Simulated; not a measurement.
**Dielectric function and optical constants of BaTe**

Aim: the dielectric function of BaTe, and the optical constants that follow from it. The cell comes from an older database entry, whose edges can differ from later determinations, mostly by under a per cent.

Main program and level: unnamed code; DFT, PBE, plane-wave PAW, default files, scalar-relativistic, independent-particle optical response without local fields.

The database entry behind the starting cell differs from later determinations by our own check (about 2.5 % short), so it need not match the best structure at ambient conditions.

### Step 1. The structure

The structure is cubic, space group Fm-3m (No. 225). The conventional cell has a = 6.820 Å, b = 6.820 Å, c = 6.820 Å, α = 90.00°, β = 90.00°, γ = 90.00°. Ba has 6 Te at 3.41 Å nearest. Nearest to Te lie 6 Ba at 3.41 Å. Farther neighbours and most contacts between anions are not listed.

### Step 2. Ground state and bands

The self-consistent density comes first; it also tells whether there is a gap, which decides the occupations and the need for a Drude term.

This step: DFT, PBE, plane-wave PAW, default files, scalar-relativistic, ground state.

File input.yaml:

```yaml
crystal:
  lattice:
    - [0.0, 3.41, 3.41]
    - [3.41, 0.0, 3.41]
    - [3.41, 3.41, 0.0]
  atoms:
    - { symbol: Ba, position: [0.0, 0.0, 0.0] }
    - { symbol: Te, position: [0.5, 0.5, 0.5] }
kpoints:
  mp_grid: { grid: [6, 6, 6] }
  band_path:
    path:
      - [[0.0, 0.0, 0.0], [0.5, 0.0, 0.5], [0.5, 0.25, 0.75], [0.375, 0.375, 0.75], [0.0, 0.0, 0.0], [0.5, 0.5, 0.5], [0.625, 0.25, 0.625], [0.5, 0.25, 0.75], [0.5, 0.5, 0.5], [0.375, 0.375, 0.75]]
      - [[0.625, 0.25, 0.625], [0.5, 0.0, 0.5]]
    npoints: 6
scf:
  occupations: { method: fermi_dirac, width: 0.05 }
  n_extra_bands: 6
hamiltonian:
  xc: pbe
  pseudopotentials: { kind: paw }
output:
  forces: true
  stress: true
  populations: true
  write_bands: true
  write_density: true
  write_potential: true
  elf: true
  volumetric_format: npy
```

The run is started by

```
> dft run input.yaml --threads 4 --pin off --max-ram 8192MiB --backend cpu --events-out ev --progress --plain --runs-dir out
```

Planned after this: spectrum; static response with local fields. Settings of the main run: response mesh 10×10×10, line width 0.2 eV, cutoff 420 eV, fixed occupations.

Before running: what should come out for the gap on the path; least direct gap on the path; and electronic dielectric constant ε∞, mean over x, y and z?

Light drives vertical transitions, so the absorption sets in only above the least direct gap, 1.77 eV, apart from the broadening. At this level (PBE, independent particles) BaTe has ε∞ = 6.99 (6.39 with local fields) and n = 2.70 at 1550 nm; absorption sets in near 1.8 eV, and Im ε peaks at 5.2 eV. The gap is indirect (1.43 eV), so absorption without phonons can begin only at the direct gap of 1.77 eV.

* gap on the path: 1.43 eV
* least direct gap on the path: 1.77 eV
* electronic dielectric constant ε∞, mean over x, y and z (by symmetry where fewer were run) (independent particles): 6.99
* absorption onset, first axis (α over 10⁴ cm⁻¹, or the direct gap if that lies higher): 1.77 eV
* main peak of Im epsilon, first axis: 5.16 eV
* photocurrent from vertical transitions in a film 500 nm thick on a perfect mirror (two passes), AM1.5G, no front reflection, all carriers collected: 20.4 mA/cm²
* electronic dielectric constant ε∞, mean over x, y and z (by symmetry where fewer were run) (static response with local fields): 6.39

Lines 0.2 eV wide carry a tail of absorption under the direct gap, past the threshold already at 1.66 eV. Absorption passes 10⁴ cm⁻¹ from the direct gap on, 1.77 eV, inside the visible range. Distinct maxima of Im ε, read by a parabola through the highest points, lie at 5.16 eV (9.4), 11.23 eV (1.5) and 17.26 eV (2.6). The f-sum over the summed bands holds 21.4 of the cell's 26 electrons outside the frozen cores, 18 of which lie in bands more than 12 eV below the Fermi level, whose transitions come at higher energies. Up to 22 eV the strength has a mean oscillator energy of 6.7 eV, well above the main peak, so higher transitions carry much of it. With local fields and the functional's kernel the static response is 6.39 against 6.99 for independent particles (-9 %). In the base spectrum excitons and phonon-assisted transitions are missing, and so are local fields; PBE gaps are as a rule too small, which pulls the onset down and ε∞ up. In the base run ε includes the program's bounded estimate of what the bands above those summed add. Spin-orbit coupling is left out although heavy atoms are present.

Measured cost of the runs behind these results (PBE, BaTe, 2 atoms, k-mesh 6×6×6, cutoff 420 eV), all on 4 threads of Intel Xeon Platinum 8488C (Sapphire Rapids), shared host:

| run | dense mesh | wall time |
| --- | --- | --- |
| SCF and bands | – | 0.95 s |
| SCF and optical response | 10×10×10 | 8.5 s |
| dielectric response | – | 8 s |

[Logs are printed without paths, hosts, clocks, repeated set-up lines and the standing remarks that a program may print on its own settings, such as how far it seeks lower states.]

[Hosts, paths, dates, database ids (printed as entryN), source tags and the programs' standing remarks are cut or masked in the printed files.]
